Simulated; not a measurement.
# The hydrogen on a lattice site H_F in ZnF2 (P4_2/mnm) at charge 0, part 2 of 2

How does the lattice of ZnF2 (P4_2/mnm) respond to H_F at charge 0, and which states lie at the filling edge? The model is a cell of 72 host atoms with 1 F taken out and 1 H put in.

Plane-wave PAW DFT, PBEsol; relaxation and single points of a defect supercell.

So far: The structure; Relaxing the atoms, PBEsol.

## 3. Single point on the relaxed structure

Level of this step: plane-wave PAW DFT, PBEsol; single point of a neutral defect supercell on the structure relaxed with PBEsol.

Defect states can disperse in a cell of this size, so the energy is taken again at a 2×2×2 shifted mesh, on the relaxed structure. This run also reports how far each state near the gap is spread.

The sampling is now a 2×2×2 shifted mesh.

Input file q0.point/input.yaml:

```yaml
crystal:
  checkpoint: "../q0.relax.run"
  host: checkpoint
basis:
  ecutwfc: 420
  xc_grid: 2
hamiltonian:
  xc: pbesol
kpoints:
  mp_grid: { grid: [2, 2, 2], shift: [0.5, 0.5, 0.5] }
scf:
  occupations: { method: fermi_dirac, width: 0.01 }
  max_iter: 100
output:
  forces: true
  eigenvalues: true
  charged_corrections:
    epsilon: [2.57, 2.57, 2.68]
    static_epsilon: [8.79, 8.79, 6.75]
    defect_position: [0.401918, 0.598082, 0.5]
  eigenstates: { localisation: true }
  populations: true
  band_densities: [{ bands: [v1, v1] }, { bands: [c1, c1] }]
  write_density: true
  write_potential: true
  volumetric_format: npy
checkpoint:
  read: "../q0.relax.run"
  write: "../q0.point.run"
  compress: false
  write_wavefunctions: false
  write_every: 100000
```

Run with:

```
$ dft run input.yaml --threads 4 --pin off --max-ram 7536MiB --backend cpu --events-out ev --progress --plain --runs-dir out
```

Numbers of over 12 decimals in the logs are rounded to 6 here.

What it wrote:

```text
[...]
crystal.checkpoint: the structure is that of <dir>, a `relax` run, at its step 6: its result, under pbesol at a charge of 0 e; 72 atoms read, 0 with a starting moment; crystal.structure_sha256 for this input is
[...]
Crystal: 72 atoms, lattice volume = 835.407 Å³
Basis set: ecut = 420 eV, 16327 PW (Γ), exchange–correlation on 128×128×128 points (8 copies of the dense FFT grid, shifted against one another)
Bands: 381, of which v1, the nominal top of the filled ones, is band 309 counted from 1 (308 counted from 0)
Symmetry: 1 space group operations
[...]
k-points: 4 of 8 (time reversal used)
[...]
SCF iter   4: F=-116408.014383 eV  HF=-116408.014383 eV  |F-HF|=5.05e-8  |Δ(HF+E_count)|=   1.14e-7  Δρ=2.49e-6  dr2=5.13e-8  ethr=1.62e-11  ⟨swp⟩=8.0  Hψ=9779  notcnv=0
SCF 1 converged in 4 iterations: F = -116408.014383 eV  dr2 = 5.13e-8
[...]
SCF converged after 4 iterations
Free energy (F): -116408.014383 eV
[...]
Internal energy: -116408.014383 eV  (E = F + TS)
E sigma→0 (E₀):  -116408.014383 eV
Fermi energy:    5.838816 eV
[...]
--- Forces (eV/Å), atoms counted from 1 ---
  atom   1  Zn    -0.00111016    -0.00528744     0.00181733
  atom   2  Zn    -0.00361144     0.00133146    -0.00042168
  [... 6 atoms left out ...]
  atom   9  F     -0.00069975     0.00299261     0.00100232
  [... 15 atoms left out ...]
  atom  25  Zn     0.00353417    -0.00399507    -0.00070629
  [... 1 atom left out ...]
  atom  27  F      0.00604067     0.00526653    -0.00116618
  atom  28  H     -0.00445572     0.00149896    -0.00012438
  atom  29  F     -0.00011400    -0.00354692    -0.00137128
  [... 3 atoms left out ...]
  atom  33  F      0.00019559    -0.00111839     0.00106055
  [... 1 atom left out ...]
  atom  35  F     -0.00211494    -0.00023568     0.00386681
  [... 12 atoms left out ...]
  atom  48  F     -0.00287291     0.00137125     0.00317474
  [... 13 atoms left out ...]
  atom  62  Zn    -0.00118018    -0.00025072    -0.00187125
  [... 5 atoms left out ...]
  atom  68  Zn     0.00355210    -0.00231680     0.00457387
  [... 4 atoms left out ...]
  max |Σ_I F_I| component: 2.68e-5 eV/Å
--- Band table (eV) ---
[...]
[... further k-points left out ...]
--- Löwdin populations: 72 sites ---
  site symbol       q [e]
     0     Zn     10.4622
     1     Zn     10.4629
  [... 6 atoms left out ...]
     8      F      7.7050
  [... 15 atoms left out ...]
    24     Zn     10.5096
  [... 1 atom left out ...]
    26      F      7.7038
    27      H      1.5480
    28      F      7.7038
  [... 3 atoms left out ...]
    32      F      7.7038
  [... 1 atom left out ...]
    34      F      7.7038
  [... 12 atoms left out ...]
    47      F      7.7065
  [... 13 atoms left out ...]
    61     Zn     10.5062
  [... 5 atoms left out ...]
    67     Zn     10.5068
  [... 4 atoms left out ...]
  spilling = 0.005030 (of n_electrons = 618.000000)
--- Band densities, each state counted as filled ---
  window                                       electrons  max residual (eV)  cut levels
  bands: [v1, v1]                               2.000000             1.7e-9           0
  bands: [c1, c1]                               2.000000             2.6e-5           0
```

Elapsed: 1.8 min, on 4 threads of Arm Neoverse V2, shared host; peak memory 5.2 GiB; 7 min of CPU time.

In the SCF lines HF is the Harris–Foulkes energy and dr2 the Hartree energy of the density residual, in eV; the loop may stop once dr2 is under the threshold and the program's other checks hold. Hψ counts applications of the Hamiltonian.

Under PBEsol at a 2×2×2 shifted mesh the largest force component on this structure is 0.01 eV/Å.

States next to the filling edge at the first k-point, on the run's own zero (eigenstates.tsv). The participation number counts the atoms that a state is spread over, of 72; bands count from 0.

```csv
spin,band,energy (eV),occupation,participation,largest share on,share
both,303,3.270,2.00,46.6,Zn49,0.05
both,304,3.313,2.00,41.5,Zn67,0.04
both,305,3.371,2.00,42.0,Zn31,0.04
both,306,3.396,2.00,48.7,Zn19,0.05
both,307,3.404,2.00,35.9,Zn7,0.05
both,308,3.966,2.00,8.0,H28,0.30
both,309,7.721,0.00,67.6,Zn1,0.02
both,310,8.632,0.00,41.7,Zn25,0.09
both,311,8.820,0.00,52.6,Zn62,0.04
both,312,9.218,0.00,50.9,Zn2,0.04
both,313,9.635,0.00,41.6,Zn25,0.06
```

Under PBEsol at the first k-point of a 2×2×2 shifted mesh, the highest filled state is spread over 8 of 72 atoms, and the lowest empty one, 3.76 eV above it, is spread over 68 of 72 atoms.

Löwdin populations of the atoms near the centre, and their excess over far atoms of the same element, which can also hold differences between inequivalent host sites (the log counts sites from 0):

```csv
atom,distance from the centre (Å),electrons,excess
H28,0.03,1.548,-
Zn25,1.87,10.510,0.047
Zn68,1.90,10.507,0.044
Zn62,1.90,10.506,0.043
F48,2.61,7.707,0.003
F27,2.84,7.704,0.000
F29,2.84,7.704,0.000
F35,2.84,7.704,0.000
```

Smooth density of the highest filled band in the ab plane at fractional z = 0.500, through the centre, with atoms of Zn and F and H within 0.45 Å of it.

Ten steps, logarithmic in the rise over the least value, from '_' (0.00 Å⁻³) to '@' (0.59 Å⁻³), each cell a mean:
```
__....______________________________________________
__::==::____________________________________________
__..--==::____________________..____________________
____..--..__________________________________________
________..====::::..________________________________
________..++%%%%==::......____________....__________
__________--%%@@++::----::..________________________
__________::--======++++==::..______________________
__________....::==##%%%%**--::______________________
____________..--++%%@@@@**==::______________......__
____________..::==**%%##**--..______________________
______________..--==++++==::________________________
________________..::--::..__--==::__________________
______..____________....__::**%%==::________________
______..__________________..==**##++..______________
______________________________--++--..______________
______________________________......::--..__________
____________....____________________--**++..________
____________..______________________::====::________
________________________________________....________
____________________..______________________..::____
____________________....____________________..::::__
____________________....______________________..::__
____________________________________________________
```
Columns run along a (9.4 Å), rows up along b (9.4 Å). Atoms in or near the plane, at fractional coordinates: Zn at (0.25, 0.25), F at (0.40, 0.10), F at (0.10, 0.40), Zn at (0.26, 0.74), H at (0.40, 0.60), F at (0.10, 0.90), Zn at (0.75, 0.25), F at (0.90, 0.10), F at (0.60, 0.40), Zn at (0.75, 0.75), F at (0.90, 0.60), F at (0.60, 0.90).

Smooth density of the lowest empty band in the ab plane at fractional z = 0.500, through the centre, with atoms of Zn and F and H within 0.45 Å of it.

Ten even steps from '0' (-0.45 × 1e-2 Å⁻³) to '9' (2.99 × 1e-2 Å⁻³), each cell a mean:
```
11111111111111121111111112
12851111111111386111111121
13741111111111254112222211
11211222211111111122222211
11112322221111111222222211
11122211221111112210022211
11122212221111112221122111
11112222222211111222221111
11111222235421111122211331
11111111249731111111112761
11111111134421111111111331
11111111112211111111111111
11111111111111111111111111
13731111111111134111111111
13841111111111266211222111
11211222211111122122222211
11112222221111111222232211
11122100222111112220022211
11122201221111112220132211
11122322211111112233321111
11122222113311112222211331
11211221138711111122113882
12211111113211111111112431
21111111111111111111111111
```
Columns run along a (9.4 Å), rows up along b (9.4 Å). Atoms in or near the plane, at fractional coordinates: Zn at (0.25, 0.25), F at (0.40, 0.10), F at (0.10, 0.40), Zn at (0.26, 0.74), H at (0.40, 0.60), F at (0.10, 0.90), Zn at (0.75, 0.25), F at (0.90, 0.10), F at (0.60, 0.40), Zn at (0.75, 0.75), F at (0.90, 0.60), F at (0.60, 0.90).

Electrostatic potential energy in the ab plane at fractional z = 0.500, through the centre, with atoms of Zn and F and H within 0.45 Å of it. With pseudopotentials it is smooth inside the atoms' cores, unlike the true potential.

Ten even steps from '0' (-37 eV) to '9' (11 eV), each cell a mean:
```
98679999999999856999999999
94005999999999300599999999
93004999999999300599999999
97337877899999744776689999
99998532489999999731248999
99997200268999998510027999
99997200268999998620137999
99998522478999999853468789
99999877886799999988883027
99999999971389999999982005
99999999987789999999995128
99999999999999999999999999
98569999999999856999999999
93006999999999300699999999
92005999999999200599999999
97448766899999744876689999
99997312589999999731258999
99985100379999998510037999
99985201379999998620037999
99998534687899999853468889
99999888830279999988884127
99999999820059999999982005
99999999951289999999995127
99999999999999999999999889
```
Columns run along a (9.4 Å; values clipped at the 3rd and 97th percentile), rows up along b (9.4 Å). Atoms in or near the plane, at fractional coordinates: Zn at (0.25, 0.25), F at (0.40, 0.10), F at (0.10, 0.40), Zn at (0.26, 0.74), H at (0.40, 0.60), F at (0.10, 0.90), Zn at (0.75, 0.25), F at (0.90, 0.10), F at (0.60, 0.40), Zn at (0.75, 0.75), F at (0.90, 0.60), F at (0.60, 0.90).

## 4. A variation

The first relaxation is repeated from undisplaced atoms, with a change in its input.

Input file q0.try0/input.yaml:

```yaml
crystal:
  lattice:
    - [4.71719313, 0.0, 0.0]
    - [0.0, 4.71719313, 0.0]
    - [0.0, 0.0, 3.12859684]
  atoms:
    - { symbol: Zn, position: [0.5, 0.5, 0.5] }
    - { symbol: Zn, position: [0.0, 0.0, 0.0] }
    - { symbol: F, position: [0.69616388, 0.69616388, 0.0] }
    - { symbol: F, position: [0.80383612, 0.19616388, 0.5] }
    - { symbol: F, position: [0.30383612, 0.30383612, 0.0] }
    - { symbol: F, position: [0.19616388, 0.80383612, 0.5] }
  supercell: [2, 2, 3]
  defects: [{ substitution: { at: 27, symbol: H } }]
basis:
  ecutwfc: 420
  xc_grid: 2
hamiltonian:
  xc: pbesol
kpoints:
  mp_grid: { grid: [1, 1, 1], shift: [0.25, 0.25, 0.25] }
scf:
  occupations: { method: fermi_dirac, width: 0.01 }
  max_iter: 100
output:
  forces: true
  charged_corrections:
    epsilon: [2.57, 2.57, 2.68]
    static_epsilon: [8.79, 8.79, 6.75]
    defect_position: [0.401918, 0.598082, 0.5]
relax:
  f_tol: 0.02
  max_steps: 40
  escape_saddle: false
```

What it wrote:

```text
[...]
Crystal: 72 atoms, lattice volume = 835.407 Å³
Basis set: ecut = 420 eV, 16327 PW (Γ), exchange–correlation on 128×128×128 points (8 copies of the dense FFT grid, shifted against one another)
Bands: 381, of which v1, the nominal top of the filled ones, is band 309 counted from 1 (308 counted from 0)
Symmetry: 2 space group operations
k-points: 1
[...]
SCF iter   1: F=—  HF=-116408.239978 eV  |F-HF|=—  |Δ(HF+E_count)|=         —  Δρ=1.61e-2  dr2=1.32e0  ethr=1.77e-3  ⟨swp⟩=6.0  Hψ=1561  notcnv=0  defer=8
[...]
SCF iter   7: F=-116407.842659 eV  HF=-116407.842662 eV  |F-HF|=2.13e-6  |Δ(HF+E_count)|=   8.03e-6  Δρ=2.60e-5  dr2=3.90e-6  ethr=1.62e-9  ⟨swp⟩=3.0  Hψ=1003  notcnv=0
SCF 1 converged in 7 iterations: F = -116407.842659 eV  dr2 = 3.90e-6
[...]
relax step   1: F+E_penalty+E_count = -116407.84265942 eV  Δ(F+E_penalty+E_count) = +0.000e0 eV  max|allowed force component| = 5.910e-1 eV/Å  Δτ_max = 0.0000 Å  (7 SCF iters, dr2 threshold 1.00e-5 eV, accepted)
[...]
relax step   2: F+E_penalty+E_count = -116407.94610416 eV  Δ(F+E_penalty+E_count) = -1.034e-1 eV  max|allowed force component| = 3.578e-1 eV/Å  Δτ_max = 0.0632 Å  (6 SCF iters, dr2 threshold 2.18e-5 eV, accepted)
[...]
relax step   5: F+E_penalty+E_count = -116408.01218712 eV  Δ(F+E_penalty+E_count) = -1.447e-3 eV  max|allowed force component| = 1.557e-2 eV/Å  Δτ_max = 0.0101 Å  (7 SCF iters, accepted)
NSCF: frozen V_eff on 1 k-points
[...]
SCF converged after 7 iterations
Free energy (F): -116408.012187 eV
[...]
Internal energy: -116408.012187 eV  (E = F + TS)
E sigma→0 (E₀):  -116408.012187 eV
Fermi energy:    5.845570 eV
[...]
--- Forces (eV/Å), atoms counted from 1 ---
  atom   1  Zn     0.00210445     0.00110812     0.00252801
  atom   2  Zn     0.00483733    -0.00483733     0.00000000
  [... 6 atoms left out ...]
  atom   9  F      0.00110970    -0.00096274    -0.00314713
  [... 5 atoms left out ...]
  atom  15  F      0.00111797    -0.00093974     0.00306944
  [... 9 atoms left out ...]
  atom  25  Zn     0.01556514    -0.01556514     0.00000000
  [... 2 atoms left out ...]
  atom  28  H     -0.00629374     0.00629374     0.00000000
  atom  29  F     -0.00325325     0.00187962    -0.00133593
  [... 5 atoms left out ...]
  atom  35  F     -0.00322114     0.00182140     0.00132434
  [... 12 atoms left out ...]
  atom  48  F     -0.00805006     0.00805006     0.00000000
  [... 13 atoms left out ...]
  atom  62  Zn     0.00119763    -0.00122511     0.00584140
  [... 5 atoms left out ...]
  atom  68  Zn     0.00122511    -0.00119763    -0.00584140
[...]
atom  71  F      0.00096274    -0.00110970     0.00314713
  [... 1 atom left out ...]
  max |Σ_I F_I| component: 5.13e-5 eV/Å
--- Band table (eV) ---
[...]
--- Relaxed structure (5 steps of the walk, 5 accepted, 0 SCFs on fresh bases) ---
  F+E_penalty+E_count = -116408.01218712 eV   max|allowed force component| = 1.557e-2 eV/Å
  atoms:
    - { symbol: Zn, position: [0.250032, 0.250738, 0.166738] }
    - { symbol: Zn, position: [-0.002260, 0.002260, 0] }
[...]
- { symbol: F, position: [0.345301, 0.350891, 0.334929] }
[...]
- { symbol: F, position: [0.345308, 0.350945, 0.665057] }
[...]
- { symbol: Zn, position: [0.262045, 0.737955, 0.5] }
[...]
- { symbol: H, position: [0.404212, 0.595788, 0.5] }
    - { symbol: F, position: [0.155677, 0.648445, 0.334206] }
[...]
- { symbol: F, position: [0.155790, 0.648334, 0.665764] }
    [... 12 atoms left out ...]
    - { symbol: F, position: [0.597970, 0.402030, 0.5] }
    [... 13 atoms left out ...]
    - { symbol: Zn, position: [0.491543, 0.508425, 0.342131] }
    [... 5 atoms left out ...]
    - { symbol: Zn, position: [0.491575, 0.508457, 0.657869] }
    [... 2 atoms left out ...]
    - { symbol: F, position: [0.649109, 0.654699, 0.665071] }
    [... 1 atom left out ...]
```

It took 91 s on 4 threads; peak memory 1.9 GiB; 5.8 min of CPU time.

The change under test: symmetric start. Keys that steer the run, such as step limits, occupations and the start, can differ too, as the input shows.

The steps of the relaxation:

```csv
step,energy less that of the first step (eV),largest force component (eV/Å)
1,0.0000,0.5910
2,-0.1034,0.3578
3,-0.1629,0.0671
4,-0.1681,0.0386
5,-0.1695,0.0156
```

The run keeps the 2 symmetry operations that it works with, so distortions that break them were not tested.

The atoms that moved most (Å):

```csv
atom,dx,dy,dz,length
Zn25,0.114,-0.114,0.000,0.161
Zn68,-0.079,0.080,-0.083,0.140
Zn62,-0.080,0.079,0.083,0.140
F30,0.050,-0.050,0.000,0.070
F42,-0.027,0.027,0.055,0.068
F54,-0.027,0.027,-0.055,0.068
F27,0.034,-0.037,0.008,0.050
F35,0.037,-0.034,-0.008,0.050
```

With the change (symmetric start) the relaxation ends 0.000 eV above the first, level with it.

From the caveats of place-levels on the PBEsol run of this state at a 2×2×2 shifted mesh, each cut to its opening words:

- charge 0: its displacements don't fall off away from the defect: farther atoms stand 0.027 Å off the host's places

The relaxation ends 2.4 meV an atom lower, with a largest force component of 0.016 eV/Å.

## 5. Results

- charge: 0
- total moment: none, the run has no spin polarisation
- energy gained in the first finished relaxation of this state as set up: 0.85 eV, from the randomly displaced start
- largest displacement from the ideal sites: 0.16 Å
- neighbours of H28: Zn 1.88, Zn 1.89, Zn 1.89, F 2.59, F 2.84, F 2.84, F 2.84, F 2.84, F 2.86, F 2.86, F 2.86, F 2.86 Å
- move of H28 off its site: 0.03 Å
- highest filled state at the first k-point: spread over 8 of 72 atoms
- lowest empty state at the first k-point: 3.76 eV above it, spread over 68 of 72 atoms

What this shows: At charge 0 the cell relaxes by 0.85 eV from its start (a figure that depends in part on that start) in its first finished relaxation; after the last one (PBEsol) atoms stand up to 0.16 Å from the ideal sites; at the first k-point the highest filled state is spread over 8 of 72 atoms and the lowest empty one lies 3.76 eV above it. place-levels (PBEsol) holds charge 0 at 0 μB, and puts (+1/0) at 0.38 eV and (0/−1) at 3.48 eV (with band filling) above the valence top, with a gap of 3.45 eV. The energy fell by 0.853 eV from the randomly displaced start; against the sites as typed, Zn25 ends farthest off, by 0.16 Å, once the mean shift is taken out. With the change (symmetric start) the relaxation ends 0.000 eV above the first, level with it. Limits: PBEsol makes the gap too small and tends to spread out bound carriers.

[Logs are printed without paths, hosts, clocks, repeated set-up lines and the standing remarks that a program may print on its own settings, such as how far it seeks lower states.]

[Hosts, paths, dates, database ids (printed as entryN), source tags and the programs' standing remarks are cut or masked in the printed files.]

[A defect's name tells the site on which it was built; relaxed atoms can leave that site.]

[For some hosts the program warned that the k-mesh of the response run may be too coarse for force constants and the static dielectric constant; such warnings are not shown here.]
